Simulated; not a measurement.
**The hydrogen on a lattice site H_F in MgF2 (P4_2/mnm) at charge −1**

Aim: the structure, spin and electronic states of H_F in MgF2 (P4_2/mnm) with charge −1. The model is a cell of 72 host atoms with 1 F taken out and 1 H put in.

Main program and level: unnamed code; plane-wave PAW DFT, PBEsol and r2SCAN; relaxation and single points of a defect supercell at fixed charge in a uniform background.

**1. Set-up**

The cell holds 72 atoms: 24 Mg, 47 F and 1 H. Its edges and angles: a = 9.279 Å, b = 9.279 Å, c = 9.191 Å, α = 90.0°, β = 90.0°, γ = 90.0°. It derives from MgF2 (space group P4_2/mnm). Nearest the centre at fractional (0.402, 0.598, 0.500): H28 at 0.00 Å, Mg25 at 1.99 Å, Mg62 at 2.00 Å, Mg68 at 2.00 Å, F48 at 2.58 Å, F29 at 2.82 Å, F15 at 2.82 Å, F35 at 2.82 Å. The cell carries charge −1.

Known beforehand: the electronic dielectric constant, (2.03, 2.03, 2.06), and the static one, (5.73, 5.73, 4.84), from a response run on this crystal (DFPT, PBEsol) at that run's own cell.

The cell's shortest repeat is 9.2 Å.

The total moment is held at 1 μB.

**2. Relaxation, PBEsol**

Random displacements of about 0.05 Å break the site symmetry at the start, so that the relaxation can reach a distorted minimum if there is one. Forces are taken at one point at (¼, ¼, ¼). The cell holds 1 electron more than the neutral one, with a uniform background that keeps it neutral on the whole. The electron count is odd, so at least one spin is unpaired; this run locks the moment at 1 μB.

qm1_M1.relax/input.yaml reads:

```yaml
crystal:
  lattice:
    - [9.27873723, 0.0, 0.0]
    - [0.0, 9.27873723, 0.0]
    - [0.0, 0.0, 9.19092355]
  atoms:
    - { symbol: Mg, position: [0.25, 0.25, 0.16666667] }
    - { symbol: Mg, position: [0.0, 0.0, 0.0] }
    - { symbol: F, position: [0.34826869, 0.34826869, 0.0] }
    - { symbol: F, position: [0.40173131, 0.09826869, 0.16666667] }
    - { symbol: F, position: [0.15173131, 0.15173131, 0.0] }
    - { symbol: F, position: [0.09826869, 0.40173131, 0.16666667] }
    - { symbol: Mg, position: [0.25, 0.25, 0.5] }
    - { symbol: Mg, position: [0.0, 0.0, 0.33333333] }
    - { symbol: F, position: [0.34826869, 0.34826869, 0.33333333] }
    - { symbol: F, position: [0.40173131, 0.09826869, 0.5] }
    - { symbol: F, position: [0.15173131, 0.15173131, 0.33333333] }
    - { symbol: F, position: [0.09826869, 0.40173131, 0.5] }
    - { symbol: Mg, position: [0.25, 0.25, 0.83333333] }
    - { symbol: Mg, position: [0.0, 0.0, 0.66666667] }
    - { symbol: F, position: [0.34826869, 0.34826869, 0.66666667] }
    - { symbol: F, position: [0.40173131, 0.09826869, 0.83333333] }
    - { symbol: F, position: [0.15173131, 0.15173131, 0.66666667] }
    - { symbol: F, position: [0.09826869, 0.40173131, 0.83333333] }
    - { symbol: Mg, position: [0.25, 0.75, 0.16666667] }
    - { symbol: Mg, position: [0.0, 0.5, 0.0] }
    - { symbol: F, position: [0.34826869, 0.84826869, 0.0] }
    - { symbol: F, position: [0.40173131, 0.59826869, 0.16666667] }
    - { symbol: F, position: [0.15173131, 0.65173131, 0.0] }
    - { symbol: F, position: [0.09826869, 0.90173131, 0.16666667] }
    - { symbol: Mg, position: [0.25, 0.75, 0.5] }
    - { symbol: Mg, position: [0.0, 0.5, 0.33333333] }
    - { symbol: F, position: [0.34826869, 0.84826869, 0.33333333] }
    - { symbol: H, position: [0.40173131, 0.59826869, 0.5] }
    - { symbol: F, position: [0.15173131, 0.65173131, 0.33333333] }
    - { symbol: F, position: [0.09826869, 0.90173131, 0.5] }
    - { symbol: Mg, position: [0.25, 0.75, 0.83333333] }
    - { symbol: Mg, position: [0.0, 0.5, 0.66666667] }
    - { symbol: F, position: [0.34826869, 0.84826869, 0.66666667] }
    - { symbol: F, position: [0.40173131, 0.59826869, 0.83333333] }
    - { symbol: F, position: [0.15173131, 0.65173131, 0.66666667] }
    - { symbol: F, position: [0.09826869, 0.90173131, 0.83333333] }
    - { symbol: Mg, position: [0.75, 0.25, 0.16666667] }
    - { symbol: Mg, position: [0.5, 0.0, 0.0] }
    - { symbol: F, position: [0.84826869, 0.34826869, 0.0] }
    - { symbol: F, position: [0.90173131, 0.09826869, 0.16666667] }
    - { symbol: F, position: [0.65173131, 0.15173131, 0.0] }
    - { symbol: F, position: [0.59826869, 0.40173131, 0.16666667] }
    - { symbol: Mg, position: [0.75, 0.25, 0.5] }
    - { symbol: Mg, position: [0.5, 0.0, 0.33333333] }
    - { symbol: F, position: [0.84826869, 0.34826869, 0.33333333] }
    - { symbol: F, position: [0.90173131, 0.09826869, 0.5] }
    - { symbol: F, position: [0.65173131, 0.15173131, 0.33333333] }
    - { symbol: F, position: [0.59826869, 0.40173131, 0.5] }
    - { symbol: Mg, position: [0.75, 0.25, 0.83333333] }
    - { symbol: Mg, position: [0.5, 0.0, 0.66666667] }
    - { symbol: F, position: [0.84826869, 0.34826869, 0.66666667] }
    - { symbol: F, position: [0.90173131, 0.09826869, 0.83333333] }
    - { symbol: F, position: [0.65173131, 0.15173131, 0.66666667] }
    - { symbol: F, position: [0.59826869, 0.40173131, 0.83333333] }
    - { symbol: Mg, position: [0.75, 0.75, 0.16666667] }
    - { symbol: Mg, position: [0.5, 0.5, 0.0] }
    - { symbol: F, position: [0.84826869, 0.84826869, 0.0] }
    - { symbol: F, position: [0.90173131, 0.59826869, 0.16666667] }
    - { symbol: F, position: [0.65173131, 0.65173131, 0.0] }
    - { symbol: F, position: [0.59826869, 0.90173131, 0.16666667] }
    - { symbol: Mg, position: [0.75, 0.75, 0.5] }
    - { symbol: Mg, position: [0.5, 0.5, 0.33333333] }
    - { symbol: F, position: [0.84826869, 0.84826869, 0.33333333] }
    - { symbol: F, position: [0.90173131, 0.59826869, 0.5] }
    - { symbol: F, position: [0.65173131, 0.65173131, 0.33333333] }
    - { symbol: F, position: [0.59826869, 0.90173131, 0.5] }
    - { symbol: Mg, position: [0.75, 0.75, 0.83333333] }
    - { symbol: Mg, position: [0.5, 0.5, 0.66666667] }
    - { symbol: F, position: [0.84826869, 0.84826869, 0.66666667] }
    - { symbol: F, position: [0.90173131, 0.59826869, 0.83333333] }
    - { symbol: F, position: [0.65173131, 0.65173131, 0.66666667] }
    - { symbol: F, position: [0.59826869, 0.90173131, 0.83333333] }
  host:
    repeats: [2, 2, 3]
    atoms:
      - { symbol: Mg, position: [0.5, 0.5, 0.5] }
      - { symbol: Mg, position: [0.0, 0.0, 0.0] }
      - { symbol: F, position: [0.69653738, 0.69653738, 0.0] }
      - { symbol: F, position: [0.80346262, 0.19653738, 0.5] }
      - { symbol: F, position: [0.30346262, 0.30346262, 0.0] }
      - { symbol: F, position: [0.19653738, 0.80346262, 0.5] }
total_charge: -1
basis:
  ecutwfc: 420
  xc_grid: 2
hamiltonian:
  xc: pbesol
  pseudopotentials: { kind: paw, paw: { folder: soft_1 }, xc_functional: pbe }
kpoints:
  mp_grid: { grid: [1, 1, 1], shift: [0.25, 0.25, 0.25] }
magnetization:
  spin_polarized: true
  initial_magnetization: 1
  spin_locking: { lock_magnetization: hard }
scf:
  occupations: { method: fixed }
  max_iter: 60
output:
  forces: true
  charged_corrections:
    epsilon: [2.03, 2.03, 2.06]
    static_epsilon: [5.73, 5.73, 4.84]
    defect_position: [0.401731, 0.598269, 0.5]
relax:
  f_tol: 0.02
  max_steps: 80
  random_displacement: { amplitude: 0.05, seed: 6460 }
checkpoint:
  write: "../qm1_M1.relax.run"
  compress: false
  write_wavefunctions: true
  write_every: 100000
```

Command:

```sh
dft run input.yaml --threads 4 --pin off --max-ram 7536MiB --backend cpu --events-out ev --progress --plain --runs-dir out
```

Numbers of over 12 decimals in the logs are rounded to 6 here.

What it wrote:

```text
[... repeated set-up lines and file paths are left out, and long positions are rounded to six places ...]
Engine: dft, aarch64-unknown-linux-gnu
Pseudopotentials: kind: paw
Pseudopotential: Mg, paw, valence charge 10, recommended cutoff 420 eV (normal), soft_1/Mg.paw
Pseudopotential: F, paw, valence charge 7, recommended cutoff 420 eV (normal), soft_1/F.paw
Pseudopotential: H, paw, valence charge 1, recommended cutoff 420 eV (normal), soft_1/H.paw
Functional definition: PBEsol
  exchange = pbesol_x
  correlation = pbesol_c
Crystal: 72 atoms, lattice volume = 791.292 Å³
Basis set: ecut = 420 eV, 15483 PW (Γ), exchange–correlation on 128×128×128 points (8 copies of the dense FFT grid, shifted against one another)
Bands: 358, of which v1, the nominal top of the filled ones, is band 286 counted from 1 (285 counted from 0)
Symmetry: 1 space group operations
k-points: 1
Non-local potential: Mg, projectors of the file, l = 0: 3, l = 1: 2, l = 2: 1
Non-local potential: F, projectors of the file, l = 0: 2, l = 1: 2, l = 2: 1
Non-local potential: H, projectors of the file, l = 0: 2, l = 1: 1
PAW form: soft (Blöchl's): semilocal exchange-correlation on the pseudo side does not see the compensation charge
PAW frozen core: Mg, regenerated for the run's functional, and the local potential with it (the file was generated under x = pbe(κ = 0.804, μ = 0.219515), c = pbe(β = 0.066725))
PAW frozen core: F, regenerated for the run's functional, and the local potential with it (the file was generated under x = pbe(κ = 0.804, μ = 0.219515), c = pbe(β = 0.066725))
PAW one-centre angular grid: Mg, 110 points (default); XC on 64 Gauss nodes
PAW one-centre angular grid: F, 110 points (default); XC on 64 Gauss nodes
PAW one-centre angular grid: H, 110 points (default); XC on 64 Gauss nodes
Initial density: superposition of atomic densities (chi_scale 0.1, normalization cell, long waves kept (reshape's long-wave potential 0.47 eV rms))
Starting moments: Σ|m| = 1 μB on 72 of 72 sites
Initial wavefunctions: pseudopotential atomic-orbital guess
Functional: x = pbesol(κ = 0.804, μ = 0.123457), c = pbesol(β = 0.046)
SCF iter   1: F=—  HF=-83661.936371 eV  |F-HF|=—  |Δ(HF+E_count)|=         —  Δρ=6.08e-2 (↑6.02e-2 ↓6.08e-2)  dr2=8.57e1  dr2_m=6.47e-2  M=1.000 μB ∫|m|=1.017 μB  β_m=0.30  ethr=3.10e-3  ⟨swp⟩=5.0  Hψ=2131  notcnv=0  defer=140
preconditioner: auto → Resta (q_TF=auto, 2.584 Å⁻¹)  ε∞=3.7  [insulator: Δε(μ)=0.150 eV  Ē_g=13.586 eV  n_scr=250 (ndim 8)  ℏωp=22.3 eV  f_vac=0.002  ε∞_Penn≈3.7]
spin=Collinear: Resta preconditioning applied to the charge; magnetization (m = ρ↑ − ρ↓) channel mixes plain (no charge-response kernel on spin).
SCF iter   2: F=—  HF=-83642.968731 eV  |F-HF|=—  |Δ(HF+E_count)|=    1.90e1  Δρ=3.49e-2 (↑3.37e-2 ↓3.49e-2)  dr2=3.11e1  dr2_m=9.15e-3  M=1.000 μB ∫|m|=1.004 μB  β_m=0.48  ethr=3.10e-3  ⟨swp⟩=3.0  Hψ=1303  notcnv=0  defer=136
SCF iter   3: F=—  HF=-83634.597521 eV  |F-HF|=—  |Δ(HF+E_count)|=    8.37e0  Δρ=1.12e-2 (↑1.08e-2 ↓1.12e-2)  dr2=4.78e0  dr2_m=1.60e-3  M=1.000 μB ∫|m|=1.013 μB  β_m=0.64  ethr=3.10e-3  ⟨swp⟩=3.0  Hψ=1303  notcnv=0  defer=141
SCF iter   4: F=—  HF=-83633.300186 eV  |F-HF|=—  |Δ(HF+E_count)|=    1.30e0  Δρ=2.61e-3 (↑2.59e-3 ↓2.61e-3)  dr2=2.45e-1  dr2_m=1.29e-4  M=1.000 μB ∫|m|=1.018 μB  β_m=0.73  ethr=8.37e-4  ⟨swp⟩=3.5  Hψ=1239  notcnv=0  defer=138
SCF iter   5: F=—  HF=-83633.290623 eV  |F-HF|=—  |Δ(HF+E_count)|=   9.56e-3  Δρ=1.26e-3 (↑1.26e-3 ↓1.25e-3)  dr2=3.59e-2  dr2_m=1.37e-5  M=1.000 μB ∫|m|=1.020 μB  β_m=0.76  ethr=4.29e-5  ⟨swp⟩=2.0  Hψ=1049  notcnv=0  defer=141
SCF iter   6: F=—  HF=-83633.297855 eV  |F-HF|=—  |Δ(HF+E_count)|=   7.23e-3  Δρ=5.90e-4 (↑5.73e-4 ↓5.90e-4)  dr2=7.22e-3  dr2_m=5.70e-6  M=1.000 μB ∫|m|=1.020 μB  β_m=0.75  ethr=6.28e-6  ⟨swp⟩=3.0  Hψ=970  notcnv=0  defer=141
SCF iter   7: F=—  HF=-83633.301619 eV  |F-HF|=—  |Δ(HF+E_count)|=   3.76e-3  Δρ=1.03e-4 (↑1.03e-4 ↓9.73e-5)  dr2=2.65e-4  dr2_m=1.12e-6  M=1.000 μB ∫|m|=1.019 μB  β_m=0.88  ethr=1.27e-6  ⟨swp⟩=2.0  Hψ=967  notcnv=0  defer=141
SCF iter   8: F=—  HF=-83633.301997 eV  |F-HF|=—  |Δ(HF+E_count)|=   3.78e-4  Δρ=3.57e-5 (↑3.57e-5 ↓3.55e-5)  dr2=2.38e-5  dr2_m=3.94e-8  M=1.000 μB ∫|m|=1.019 μB  β_m=0.82  ethr=4.64e-8  ⟨swp⟩=2.0  Hψ=1107  notcnv=0  defer=141
SCF iter   9: F=-83633.302000 eV  HF=-83633.302001 eV  |F-HF|=1.55e-7  |Δ(HF+E_count)|=   3.89e-6  Δρ=1.44e-5 (↑1.44e-5 ↓1.38e-5)  dr2=4.07e-6  dr2_m=6.73e-9  M=1.000 μB ∫|m|=1.019 μB  ethr=1.75e-9  ⟨swp⟩=3.5  Hψ=1867  notcnv=0
SCF 1 converged in 9 iterations: F = -83633.302000 eV  dr2 = 4.07e-6
  greatest PAW one-centre occupation: 1.000 electrons in one spin orbital (limit 2), on the Mg atom at site 1 (counted from 0), in its partial waves of l = 0
relax step   1: F+E_penalty+E_count = -83633.30200050 eV  Δ(F+E_penalty+E_count) = +0.000e0 eV  max|allowed force component| = 7.801e-1 eV/Å  Δτ_max = 0.0000 Å  (9 SCF iters, dr2 threshold 1.00e-5 eV, accepted)
[... the SCF cycles and remarks between the steps are left out from here to the last step ...]
relax step   2: F+E_penalty+E_count = -83633.65669623 eV  Δ(F+E_penalty+E_count) = -3.547e-1 eV  max|allowed force component| = 5.542e-1 eV/Å  Δτ_max = 0.0725 Å  (5 SCF iters, dr2 threshold 3.80e-5 eV, accepted)
relax step   3: F+E_penalty+E_count = -83634.01603100 eV  Δ(F+E_penalty+E_count) = -3.593e-1 eV  max|allowed force component| = 2.932e-2 eV/Å  Δτ_max = 0.0754 Å  (6 SCF iters, dr2 threshold 1.92e-5 eV, accepted)
SCF iter   1: F=—  HF=-83634.015420 eV  |F-HF|=—  |Δ(HF+E_count)|=         —  Δρ=3.33e-4 (↑3.28e-4 ↓3.33e-4)  dr2=1.52e-3  dr2_m=1.48e-6  M=1.000 μB ∫|m|=1.018 μB  β_m=0.30  ethr=3.53e-6  ⟨swp⟩=5.5  Hψ=1435  notcnv=0  defer=141
SCF iter   2: F=—  HF=-83634.015257 eV  |F-HF|=—  |Δ(HF+E_count)|=   1.63e-4  Δρ=2.39e-4 (↑2.33e-4 ↓2.39e-4)  dr2=7.92e-4  dr2_m=8.86e-7  M=1.000 μB ∫|m|=1.018 μB  β_m=0.65  ethr=2.66e-7  ⟨swp⟩=1.0  Hψ=764  notcnv=0  defer=141
SCF iter   3: F=—  HF=-83634.015122 eV  |F-HF|=—  |Δ(HF+E_count)|=   1.35e-4  Δρ=1.90e-5 (↑1.83e-5 ↓1.90e-5)  dr2=6.47e-6  dr2_m=1.10e-7  M=1.000 μB ∫|m|=1.018 μB  β_m=0.68  ethr=1.39e-7  ⟨swp⟩=2.5  Hψ=1104  notcnv=0  defer=132
SCF iter   4: F=—  HF=-83634.016944 eV  |F-HF|=—  |Δ(HF+E_count)|=   1.82e-3  Δρ=9.50e-6 (↑8.33e-6 ↓9.50e-6)  dr2=1.33e-6  dr2_m=1.61e-8  M=1.000 μB ∫|m|=1.018 μB  β_m=0.70  ethr=1.13e-9  ⟨swp⟩=2.0  Hψ=1124  notcnv=0  defer=132
SCF iter   5: F=—  HF=-83634.016944 eV  |F-HF|=—  |Δ(HF+E_count)|=   2.10e-7  Δρ=2.09e-6 (↑2.09e-6 ↓2.02e-6)  dr2=1.11e-7  dr2_m=2.19e-10  M=1.000 μB ∫|m|=1.018 μB  β_m=0.78  ethr=2.32e-10  ⟨swp⟩=2.0  Hψ=1015  notcnv=0  defer=132
SCF iter   6: F=-83634.016944 eV  HF=-83634.016944 eV  |F-HF|=3.94e-9  |Δ(HF+E_count)|=   4.53e-8  Δρ=5.48e-7 (↑5.39e-7 ↓5.48e-7)  dr2=9.04e-9  dr2_m=5.28e-11  M=1.000 μB ∫|m|=1.018 μB  ethr=1.75e-11  ⟨swp⟩=3.0  Hψ=1866  notcnv=0
SCF 4 converged in 6 iterations: F = -83634.016944 eV  dr2 = 9.04e-9
relax step   4: F+E_penalty+E_count = -83634.01694416 eV  Δ(F+E_penalty+E_count) = -9.132e-4 eV  max|allowed force component| = 4.896e-3 eV/Å  Δτ_max = 0.0063 Å  (6 SCF iters, accepted)
NSCF: frozen V_eff on 1 k-points
the band table was solved once a step of the walk had ended and its energy, with any forces and stress, was formed, with the checks that follow a solve (2985 applications of the Hamiltonian). They found nothing against the state; [...]
SCF converged after 6 iterations
Stability checked in part: among states of this total moment the steps that led to this state did not find it unstable. No probe was made; neither looks for a lower state of another moment (fixed_total_moment; see scf.lower_state_search)
Magnetization: 1.0000 μB (286.0000 up, 285.0000 down)
Absolute magnetization: 1.0207 μB (∫|ρ↑−ρ↓|, with the PAW one-centre terms)
Spin contamination: 0.0002 ħ² per cell (⟨S²⟩ above its minimum at these occupations)
Per-site moments (μB) at R_I (Å): [(0.00441179, 0.820903), (0.0045615, 0.821128), (0.00239238, 0.820524), [... 69 left out ...]
Free energy (F): -83634.016944 eV
Harris-Foulkes:  -83634.016944 eV  (|F-HF|=3.94e-9)
Internal energy: -83634.016944 eV  (E = F + TS)
E sigma→0 (E₀):  -83634.016944 eV
Fermi energy:    9.591269 (↑ 9.591269, ↓ 3.633315) eV
--- Per-component energies (eV) ---
  E_band       = -9899.215655
  E_kinetic    = 11076.577026
  E_local      = -66198.891611  (includes V_loc(G=0)·N_el)
  E_nonlocal   = 8802.556064
  E_hartree    = 23174.356742
  E_xc         = -4249.385068
  E_vxc        = -5489.285015  (∫ρ·V_xc dr)
  E_paw        = -16276.655375  (= ΣΔE_a)
  E_vpaw       = -4438.918288  (= ΣTr[D̂ρ^β])
  E_aug_tail   = 0.029146  (compensation charges beyond the density's cutoff)
  E_ewald      = -39966.011369
  E_core_change = 3.407501  (= ΣΔE_core)
  E_smearing   = -0.000000  (= −TS)
  E_closure    = -0.000000  (closes the sum)
  E_deformation_potential = -12.757435  (in the stress; not in F)
  Σ components = -83634.016944   (vs F -83634.016944, Δ=0.00e0)
--- Forces (eV/Å), atoms counted from 1 ---
  atom   1  Mg     0.00023677    -0.00057969    -0.00290939
  atom   2  Mg     0.00009369     0.00026163    -0.00084829
  [... 12 atoms left out ...]
  atom  15  F      0.00215618     0.00443884    -0.00305785
  [... 9 atoms left out ...]
  atom  25  Mg    -0.00350913     0.00275523     0.00130752
  [... 2 atoms left out ...]
  atom  28  H      0.00043332    -0.00112615    -0.00050720
  atom  29  F      0.00372530     0.00185606     0.00270700
  [... 3 atoms left out ...]
  atom  33  F     -0.00037515    -0.00351747    -0.00418208
  [... 1 atom left out ...]
  atom  35  F      0.00352080     0.00080432    -0.00277245
  [... 12 atoms left out ...]
  atom  48  F     -0.00028047     0.00113172     0.00053799
  [... 13 atoms left out ...]
  atom  62  Mg     0.00019636    -0.00372291    -0.00327318
  [... 5 atoms left out ...]
  atom  68  Mg     0.00050978    -0.00047346     0.00434761
  [... 2 atoms left out ...]
  atom  71  F     -0.00274006    -0.00164805    -0.00392615
  [... 1 atom left out ...]
  max |Σ_I F_I| component: 4.55e-5 eV/Å
--- Charged-cell corrections in eV (Makov–Payne, q = -1.000 e, ε = [5.730, 5.730, 4.840]) ---
  F (periodic)     = -83634.016944  (uncorrected; the corrections below are reported, never added to it)
  E_corr1          = +0.406973  (monopole, q²α_M/2ε̄L, of the cell on which ε is isotropic)
  F Makov-Payne    = -83633.609971  (F + E_corr1; no measured alignment; for a localised charge, not one spread in a band: unchecked)
  no potential alignment in this run, which stands beside a crystal: run the host's input off dft write-host-input, and read the two finished runs by dft place-levels (neither reads a slab, a wire or a sheet, whose cell leaves a vacuum)
--- Band table (eV) ---
  k-point 0 ↑: bands = ["-68.4101", "-68.3598", "-68.3586", "-68.3393", [... 350 left out ...] "17.6375", "17.6676", "17.6873", "17.7341"]
  k-point 0 ↓: bands = ["-68.4083", "-68.3577", "-68.3566", "-68.3358", [... 350 left out ...] "17.6963", "17.7364", "17.7482", "17.7979"]
--- Relaxed structure (4 steps of the walk, 4 accepted, 0 SCFs on fresh bases) ---
  F+E_penalty+E_count = -83634.01694416 eV   max|allowed force component| = 4.896e-3 eV/Å
  atoms:
    - { symbol: Mg, position: [0.249645, 0.249382, 0.166388] }
    - { symbol: Mg, position: [-0.000286, -0.000515, -0.000262] }
    [... 12 atoms left out ...]
    - { symbol: F, position: [0.347386, 0.348928, 0.665675] }
    [... 9 atoms left out ...]
    - { symbol: Mg, position: [0.252126, 0.747078, 0.499726] }
    [... 2 atoms left out ...]
    - { symbol: H, position: [0.402421, 0.596873, 0.499756] }
    - { symbol: F, position: [0.153230, 0.649679, 0.333673] }
    [... 3 atoms left out ...]
    - { symbol: F, position: [0.349477, 0.846013, 0.665800] }
    [... 1 atom left out ...]
    - { symbol: F, position: [0.153418, 0.649385, 0.665815] }
    [... 12 atoms left out ...]
    - { symbol: F, position: [0.597120, 0.402062, 0.499722] }
    [... 13 atoms left out ...]
    - { symbol: Mg, position: [0.498261, 0.500800, 0.334236] }
    [... 5 atoms left out ...]
    - { symbol: Mg, position: [0.498463, 0.500936, 0.665236] }
    [... 2 atoms left out ...]
    - { symbol: F, position: [0.650691, 0.651611, 0.665795] }
    [... 1 atom left out ...]
```

Elapsed: 2.9 min, on 4 threads of Arm Neoverse N1, shared host; peak memory 3.1 GiB.

The steps of the relaxation:

| step | energy less that of the first step (eV) | largest force component (eV/Å) |
| --- | --- | --- |
| 1 | 0.0000 | 0.7801 |
| 2 | -0.3547 | 0.5542 |
| 3 | -0.7140 | 0.0293 |
| 4 | -0.7149 | 0.0049 |

The atoms that moved most (Å, from the sites as typed, ahead of the random displacement, the mean shift of all atoms taken out):

| atom | dx | dy | dz | length |
| --- | --- | --- | --- | --- |
| Mg25 | 0.021 | -0.021 | 0.000 | 0.030 |
| F35 | 0.017 | -0.016 | -0.005 | 0.024 |
| F27 | 0.016 | -0.017 | 0.005 | 0.024 |
| Mg62 | -0.015 | 0.013 | 0.011 | 0.022 |
| Mg68 | -0.013 | 0.014 | -0.011 | 0.022 |
| F29 | 0.015 | -0.013 | 0.006 | 0.021 |
| F33 | 0.013 | -0.015 | -0.006 | 0.021 |
| F30 | 0.012 | -0.013 | 0.000 | 0.018 |

The largest force component ends at 0.0049 eV/Å, within the tolerance of 0.02 eV/Å. The energy fell by 0.71 eV, counted from the randomly displaced start.

Neighbours of H28 at the end:

| atom | distance (Å) |
| --- | --- |
| Mg25 | 1.972 |
| Mg68 | 1.975 |
| Mg62 | 1.975 |
| F48 | 2.556 |
| F65 | 2.807 |
| F15 | 2.807 |
| F71 | 2.810 |
| F9 | 2.810 |
| F27 | 2.811 |
| F35 | 2.812 |
| F33 | 2.813 |
| F29 | 2.814 |

(Continued in part 2 of 3.)

[Logs are printed without paths, hosts, clocks, repeated set-up lines and the standing remarks that a program may print on its own settings, such as how far it seeks lower states.]

[Hosts, paths, dates, database ids (printed as entryN), source tags and the programs' standing remarks are cut or masked in the printed files.]

[A defect's name tells the site on which it was built; relaxed atoms can leave that site.]

[For some hosts the program warned that the k-mesh of the response run may be too coarse for force constants and the static dielectric constant; such warnings are not shown here.]
